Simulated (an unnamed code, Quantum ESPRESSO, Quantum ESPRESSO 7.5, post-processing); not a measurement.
# Sr(111), 5 layers: capacitance across a vacuum gap

How does the Fermi level of Sr(111), 5 layers move as charge is added against a counter-electrode?

Method: plane-wave DFT, PBE, GBRV ultrasoft pseudopotentials (geometry by the unnamed code with PAW datasets; geometry under PBE), in Quantum ESPRESSO 7.5.

The experiments to compare with:

For Sr (polycrystalline sample, no single face), “Anisotropic work function of elemental crystals” (2019, arxiv:1902.07811) quotes earlier work: work function, loosely compared (polycrystalline sample, no single face) 2.59 eV.

This is a report of a sequence of runs, with most program output left out.

## 1. The structure

The cell holds 5 atoms: 5 Sr. Its edges and angles: a = 4.299 Å, b = 4.299 Å, c = 29.041 Å, α = 90.0°, β = 90.0°, γ = 60.0°. It derives from Sr. Vacuum lies along c.

As a file:

```cif
data_structure
_symmetry_space_group_name_H-M 'P 1'
_symmetry_Int_Tables_number 1
_cell_length_a 4.2992
_cell_length_b 4.2992
_cell_length_c 29.0412
_cell_angle_alpha 90.000
_cell_angle_beta 90.000
_cell_angle_gamma 60.000
_cell_volume 464.86
loop_
_atom_site_label
_atom_site_type_symbol
_atom_site_fract_x
_atom_site_fract_y
_atom_site_fract_z
_atom_site_occupancy
Sr1 Sr 0.66667 0.66667 0.25825 1
Sr2 Sr 0.00000 0.00000 0.37913 1
Sr3 Sr 0.33333 0.33333 0.50000 1
Sr4 Sr 0.66667 0.66667 0.62087 1
Sr5 Sr 0.00000 0.00000 0.74175 1
```

## 2. Relaxation with the unnamed code

The geometry comes first, from a plane-wave PAW code, so that the later runs on this slab share one structure.

Input file input.yaml:

```yaml
crystal:
  lattice:
    - [4.2992092296, 0.0, 0.0]
    - [2.1496046148, 3.723224409, 0.0]
    - [0.0, 0.0, 29.0411585467]
  atoms:
    - { symbol: Sr, position: [0.6666666667, 0.6666666667, 0.2582541598] }
    - { symbol: Sr, position: [0.0, 0.0, 0.3791270799] }
    - { symbol: Sr, position: [0.3333333333, 0.3333333333, 0.5] }
    - { symbol: Sr, position: [0.6666666667, 0.6666666667, 0.6208729201] }
    - { symbol: Sr, position: [0.0, 0.0, 0.7417458402] }
kpoints:
  mp_grid: { grid: [6, 6, 1] }
hamiltonian:
  xc: pbe
scf:
  occupations: { method: fermi_dirac, width: 0.1 }
  convergence: { dr2_threshold: 1.0e-08 }
efield:
  axis: 3
  dipole_correction: true
  ramp_position: 0.97
  ramp_width: 0.04
relax:
  f_tol: 0.01
  constraints: [{ sites: [0, 1, 2] }]
output:
  write_potential: true
  write_density: true
  volumetric_format: npy
```

Launch:

```console
> dft run input.yaml --threads 4 --pin off --max-ram 8192MiB --backend cpu --events-out ev --progress --plain --runs-dir out
```

Wall time 19 s (4 threads of Arm Neoverse N1, shared host); peak memory 0.68 GiB.

Step by step:

```
step  energy less that of the first step (eV)  largest force component (eV/Å)
   1                                   0.0000                          0.0682
   2                                  -0.0023                          0.0457
   3                                  -0.0039                          0.0124
   4                                  -0.0041                          0.0019
```

The atoms that moved most (Å):

```
atom     dx     dy      dz  length
 Sr5  0.000  0.000  -0.142   0.142
 Sr4  0.000  0.000  -0.038   0.038
```

Final coordinates:

```xyz
5
Lattice="4.2992 0.0000 0.0000 2.1496 3.7232 0.0000 0.0000 0.0000 29.0412" Properties=species:S:1:pos:R:3
Sr    4.2992    2.4821    7.5000
Sr    0.0000    0.0000   11.0103
Sr    2.1496    1.2411   14.5206
Sr    4.2992    2.4821   17.9925
Sr    0.0000    0.0000   21.3994
```

 Held were the atoms numbered 1, 2 and 3; the forces quoted are those on the free ones.

Numbers from this step:

| Item | Value |
| --- | --- |
| free energy | -17720.5110 eV |
| energy at zero smearing | -17720.3866 eV |
| smearing term TS | 0.2488 eV |
| Fermi energy | 1.997 eV |
| gap by band count | 0.004931 eV |
| symmetry operations | 6 |
| work function of the upper face | 2.682 eV |
| work function of the lower face | 2.709 eV |
| dipole along the normal | 0.002396 e·Å |

## 3. Ground state: charge -0.048 e a cell

ESM with bc3 puts vacuum below and a metal electrode at the cell's upper end, z = c/2, which holds the counter charge and sets the zero of potential. tot_charge counts missing electrons, so a negative value adds electrons. The energies and forces that the log prints for charged cells are not used here.

Level of this step: plane-wave DFT, PBE, GBRV ultrasoft pseudopotentials (Quantum ESPRESSO 7.5).

Input file q0.in:

```
&control
  prefix = 'q0'
  outdir = './out'
  pseudo_dir = './pseudo'
  calculation = 'scf'
  tprnfor = .true.
/
&system
  ibrav = 0
  nat = 5
  ntyp = 1
  ecutwfc = 40
  ecutrho = 200
  occupations = 'smearing'
  smearing = 'mv'
  degauss = 0.02
  assume_isolated = 'esm'
  esm_bc = 'bc3'
  tot_charge = -0.048
/
&electrons
  conv_thr = 1e-08
  mixing_beta = 0.4
  electron_maxstep = 120
  mixing_mode = 'local-TF'
/
ATOMIC_SPECIES
  Sr  87.6200  sr_pbe_v1.uspp.F.UPF
CELL_PARAMETERS angstrom
  4.29920922958954 0.00000000000000 0.00000000000000
  2.14960461479477 3.72322440900906 0.00000000000000
  0.00000000000000 0.00000000000000 29.04115854670000
ATOMIC_POSITIONS crystal
  Sr  0.666666666667 0.666666666667 -0.222087677470
  Sr  0.000000000000 0.000000000000 -0.101214757370
  Sr  0.333333333333 0.333333333333 0.019658162730
  Sr  0.666666666667 0.666666666667 0.139210028951
  Sr  -0.000000000000 -0.000000000000 0.256521565443
K_POINTS automatic
  6 6 1 0 0 0
```

Launch:

```console
> OMP_NUM_THREADS=1 mpirun -n 4 pw.x -nk 2 -in q0.in > q0.out
```

The run finished, but its numbers are not taken as the system's. The fault: added electrons spill across the gap towards the electrode.

## 4. Self-consistent run: charge -0.024 e

The charge is stepped; where the run before has converged, its density is the start.

q1.in, as its differences from the input of step 3:

```diff
@@ -1,3 +1,3 @@
 &control
-  prefix = 'q0'
+  prefix = 'q1'
   outdir = './out'
@@ -18,3 +18,3 @@
   esm_bc = 'bc3'
-  tot_charge = -0.048
+  tot_charge = -0.024
 /
@@ -25,2 +25,3 @@
   mixing_mode = 'local-TF'
+  startingpot = 'file'
 /
```

Launch:

```console
> cp -r out/q0.save out/q1.save
> OMP_NUM_THREADS=1 mpirun -n 4 pw.x -nk 2 -in q1.in > q1.out
```

Numbers from this step:

```
Fermi energy                                                   : -1.528 eV
vacuum line at the lower end of the cell, over the Fermi level : 2.675 eV
slope of the potential above                                   : -0.2713 eV/Å
vacuum line at the upper end of the cell, over the Fermi level : 1.527 eV
```

## 5. SCF with pw.x

q2.in, as its differences from the input of step 4:

```diff
@@ -1,3 +1,3 @@
 &control
-  prefix = 'q1'
+  prefix = 'q2'
   outdir = './out'
@@ -18,3 +18,3 @@
   esm_bc = 'bc3'
-  tot_charge = -0.024
+  tot_charge = 0.0
 /
```

Launch:

```console
> cp -r out/q1.save out/q2.save
> OMP_NUM_THREADS=1 mpirun -n 4 pw.x -nk 2 -in q2.in > q2.out
```

This step gave:

```
Fermi energy                                                   : -2.651 eV
slope of the potential above                                   : 3.25e-4 eV/Å
vacuum line at the upper end of the cell, over the Fermi level : 2.651 eV
```

The run needed 47 iterations to bring the estimated error under 1e-08 Ry.

The electrode's potential over the Fermi level goes from 1.527 to 2.651 eV, the far face's from 2.675 to 2.675 eV.

## 6. Self-consistent run: charge 0.024 e

q3.in, as its differences from the input of step 5:

```diff
@@ -1,3 +1,3 @@
 &control
-  prefix = 'q2'
+  prefix = 'q3'
   outdir = './out'
@@ -18,3 +18,3 @@
   esm_bc = 'bc3'
-  tot_charge = 0.0
+  tot_charge = 0.024
 /
```

Launch:

```console
> cp -r out/q2.save out/q3.save
> OMP_NUM_THREADS=1 mpirun -n 4 pw.x -nk 2 -in q3.in > q3.out
```

Numbers from this step:

| Quantity | Value |
| --- | --- |
| Fermi energy | -3.861 eV |
| vacuum line at the lower end of the cell, over the Fermi level | 2.678 eV |
| slope of the potential above | 0.2724 eV/Å |
| vacuum line at the upper end of the cell, over the Fermi level | 3.862 eV |

The electrode's potential over the Fermi level goes from 2.651 to 3.862 eV, the far face's from 2.675 to 2.678 eV.

## 7. Self-consistent run: charge 0.048 e

q4.in, as its differences from the input of step 6:

```diff
@@ -1,3 +1,3 @@
 &control
-  prefix = 'q3'
+  prefix = 'q4'
   outdir = './out'
@@ -18,3 +18,3 @@
   esm_bc = 'bc3'
-  tot_charge = 0.024
+  tot_charge = 0.048
 /
```

Launch:

```console
> cp -r out/q3.save out/q4.save
> OMP_NUM_THREADS=1 mpirun -n 4 pw.x -nk 2 -in q4.in > q4.out
```

Numbers from this step:

| Quantity | Value |
| --- | --- |
| Fermi energy | -5.130 eV |
| vacuum line at the lower end of the cell, over the Fermi level | 2.674 eV |
| slope of the potential above | 0.5446 eV/Å |
| vacuum line at the upper end of the cell, over the Fermi level | 5.131 eV |

The electrode's potential over the Fermi level goes from 3.862 to 5.131 eV, the far face's from 2.678 to 2.674 eV.

## 8. Ground state: charge 0.096 e

q5.in, as its differences from the input of step 7:

```diff
@@ -1,3 +1,3 @@
 &control
-  prefix = 'q4'
+  prefix = 'q5'
   outdir = './out'
@@ -18,3 +18,3 @@
   esm_bc = 'bc3'
-  tot_charge = 0.048
+  tot_charge = 0.096
 /
```

Launch:

```console
> cp -r out/q4.save out/q5.save
> OMP_NUM_THREADS=1 mpirun -n 4 pw.x -nk 2 -in q5.in > q5.out
```

Read from the output:

| Item | Value |
| --- | --- |
| Fermi energy | -7.794 eV |
| vacuum line at the lower end of the cell, over the Fermi level | 2.680 eV |
| slope of the potential above | 1.089 eV/Å |
| vacuum line at the upper end of the cell, over the Fermi level | 7.796 eV |

The electrode's potential over the Fermi level goes from 5.131 to 7.796 eV, the far face's from 2.674 to 2.680 eV.

Gauss's law asks for a slope of 180.95 q/A = 1.085 eV/Å in the gap; the run gives 1.089.

Each curve counts from the Fermi level of its own run.

The runs together. Potential energy against z:

```
z (Å)  potential at -0.024 e (eV)  potential at 0 e (eV)  potential at 0.024 e (eV)  potential at 0.048 e (eV)  potential at 0.096 e (eV)
  -14                        2.68                   2.67                       2.68                       2.67                       2.68
  -13                        2.67                   2.67                       2.68                       2.67                       2.68
  -12                        2.67                   2.67                       2.68                       2.67                       2.68
  -11                        2.67                   2.67                       2.67                       2.67                       2.67
  -10                        2.63                   2.63                       2.63                       2.63                       2.63
   -9                        2.37                   2.37                       2.38                       2.38                       2.38
   -8                        1.03                   1.03                       1.04                       1.03                       1.04
   -7                       -6.83                  -6.83                      -6.82                      -6.83                      -6.82
   -6                       -8.65                  -8.65                      -8.64                      -8.65                      -8.64
   -5                        1.27                   1.27                       1.28                       1.27                       1.28
   -4                      -0.301                 -0.302                     -0.298                     -0.300                     -0.293
   -3                       -14.6                  -14.6                      -14.6                      -14.6                      -14.6
   -2                       -1.16                  -1.16                      -1.16                      -1.17                      -1.16
   -1                        1.50                   1.50                       1.50                       1.50                       1.50
    0                       -6.01                  -6.01                      -6.01                      -6.01                      -6.00
    1                       -9.04                  -9.04                      -9.04                      -9.04                      -9.04
    2                        1.22                   1.21                       1.21                       1.21                       1.21
    3                      -0.389                 -0.390                     -0.387                     -0.386                     -0.377
    4                       -14.6                  -14.6                      -14.6                      -14.6                      -14.5
    5                      -0.978                 -0.981                     -0.984                     -0.988                     -0.995
    6                        1.18                   1.17                       1.17                       1.17                       1.18
    7                       -8.54                  -8.53                      -8.52                      -8.51                      -8.49
    8                       -6.84                  -6.85                      -6.86                      -6.88                      -6.92
    9                        1.09                   1.04                      0.998                      0.967                      0.940
   10                        2.34                   2.35                       2.41                       2.51                       2.79
   11                        2.40                   2.60                       2.88                       3.20                       3.96
   12                        2.20                   2.64                       3.18                       3.76                       5.06
   13                        1.94                   2.65                       3.45                       4.31                       6.14
   14                        1.67                   2.65                       3.72                       4.85                       7.23
```

## 9. Potential against charge, and the capacitance

This step gave:

```
mean capacitance (straight-line fit) : 1.907 μF/cm²
effective gap ε₀/C                   : 4.643 Å
```

Electrode's potential less the Fermi level against charge of the slab:

```
charge of the slab (1e13 e/cm²)  electrode's potential less the Fermi level (eV)
                          -1.50                                             1.53
                           0.00                                             2.65
                           1.50                                             3.86
                           3.00                                             5.13
                           6.00                                             7.80
```

Differential capacitance against charge of the slab:

```
charge of the slab (1e13 e/cm²)  differential capacitance (μF/cm²)
                          -0.75                               2.14
                           0.75                               1.98
                           2.25                               1.89
                           4.50                               1.80
```

## 10. Self-consistent run: constant Fermi level -5.0 eV

GC-SCF turns the question round: the Fermi level is set (gcscf_mu, against the electrode) and the charge is found.

mu0.in, as its differences from the input of step 8:

```diff
@@ -1,3 +1,3 @@
 &control
-  prefix = 'q5'
+  prefix = 'mu0'
   outdir = './out'
@@ -18,10 +18,14 @@
   esm_bc = 'bc3'
-  tot_charge = 0.096
+  lgcscf = .true.
+  gcscf_mu = -5.0
+  gcscf_conv_thr = 0.001
 /
 &electrons
-  conv_thr = 1e-08
-  mixing_beta = 0.4
-  electron_maxstep = 120
-  mixing_mode = 'local-TF'
-  startingpot = 'file'
+  conv_thr = 1e-09
+  mixing_beta = 0.2
+  electron_maxstep = 160
+  mixing_mode = 'TF'
+  diagonalization = 'rmm-davidson'
+  diago_rmm_conv = .false.
+  diago_full_acc = .true.
 /
```

Launch:

```console
> OMP_NUM_THREADS=1 mpirun -n 4 pw.x -nk 2 -in mu0.in > mu0.out
```

This step gave:

```
Fermi energy                                                   : -5 eV
charge found by GC-SCF                                         : 0.04557 e
vacuum line at the lower end of the cell, over the Fermi level : 2.691 eV
slope of the potential above                                   : 0.5170 eV/Å
vacuum line at the upper end of the cell, over the Fermi level : 5.001 eV
```

Electrostatic potential energy of an electron; zero at the Fermi level. Potential energy, planar mean against z:

z (Å), potential energy, planar mean (eV) and a bar from the least value:
```
      -14        2.7 ###########################
      -13        2.7 ###########################
      -12        2.7 ###########################
      -11        2.7 ###########################
      -10        2.6 ###########################
       -9        2.4 ##########################
       -8        1.0 ########################
       -7       -6.8 ############
       -6       -8.6 #########
       -5        1.3 #########################
       -4       -0.3 ######################
       -3      -14.6 
       -2       -1.2 #####################
       -1        1.5 #########################
        0       -6.0 #############
        1       -9.0 #########
        2        1.2 #########################
        3       -0.4 ######################
        4      -14.5 
        5       -1.0 #####################
        6        1.2 ########################
        7       -8.5 #########
        8       -6.9 ############
        9        1.0 ########################
       10        2.5 ###########################
       11        3.2 ############################
       12        3.7 ############################
       13        4.2 #############################
       14        4.7 ##############################
```

Gauss's law asks for a slope of 180.95 q/A = 0.515 eV/Å in the gap; the run gives 0.517.

## 11. SCF with pw.x: constant Fermi level -6.0 eV

mu1.in, as its differences from the input of step 10:

```diff
@@ -1,3 +1,3 @@
 &control
-  prefix = 'mu0'
+  prefix = 'mu1'
   outdir = './out'
@@ -19,3 +19,3 @@
   lgcscf = .true.
-  gcscf_mu = -5.0
+  gcscf_mu = -6.0
   gcscf_conv_thr = 0.001
```

Launch:

```console
> OMP_NUM_THREADS=1 mpirun -n 4 pw.x -nk 2 -in mu1.in > mu1.out
```

Read from the output:

```
Fermi energy                                                   : -6.000 eV
charge found by GC-SCF                                         : 0.06400 e
vacuum line at the lower end of the cell, over the Fermi level : 2.662 eV
slope of the potential above                                   : 0.7260 eV/Å
vacuum line at the upper end of the cell, over the Fermi level : 6.001 eV
```

Gauss's law asks for a slope of 180.95 q/A = 0.723 eV/Å in the gap; the run gives 0.726.

(Part 1 of 2 ends here.)

[Logs are printed without paths, hosts, clocks, repeated set-up lines and the standing remarks that a program may print on its own settings, such as how far it seeks lower states.]

[Hosts, paths, dates, database ids (printed as entryN), source tags and the programs' standing remarks are cut or masked in the printed files.]

[Maps of the electrostatic potential energy from the unnamed code leave out the sawtooth potential of an applied field or a dipole correction, so their vacuum need not be flat; planar profiles and work functions include it.]
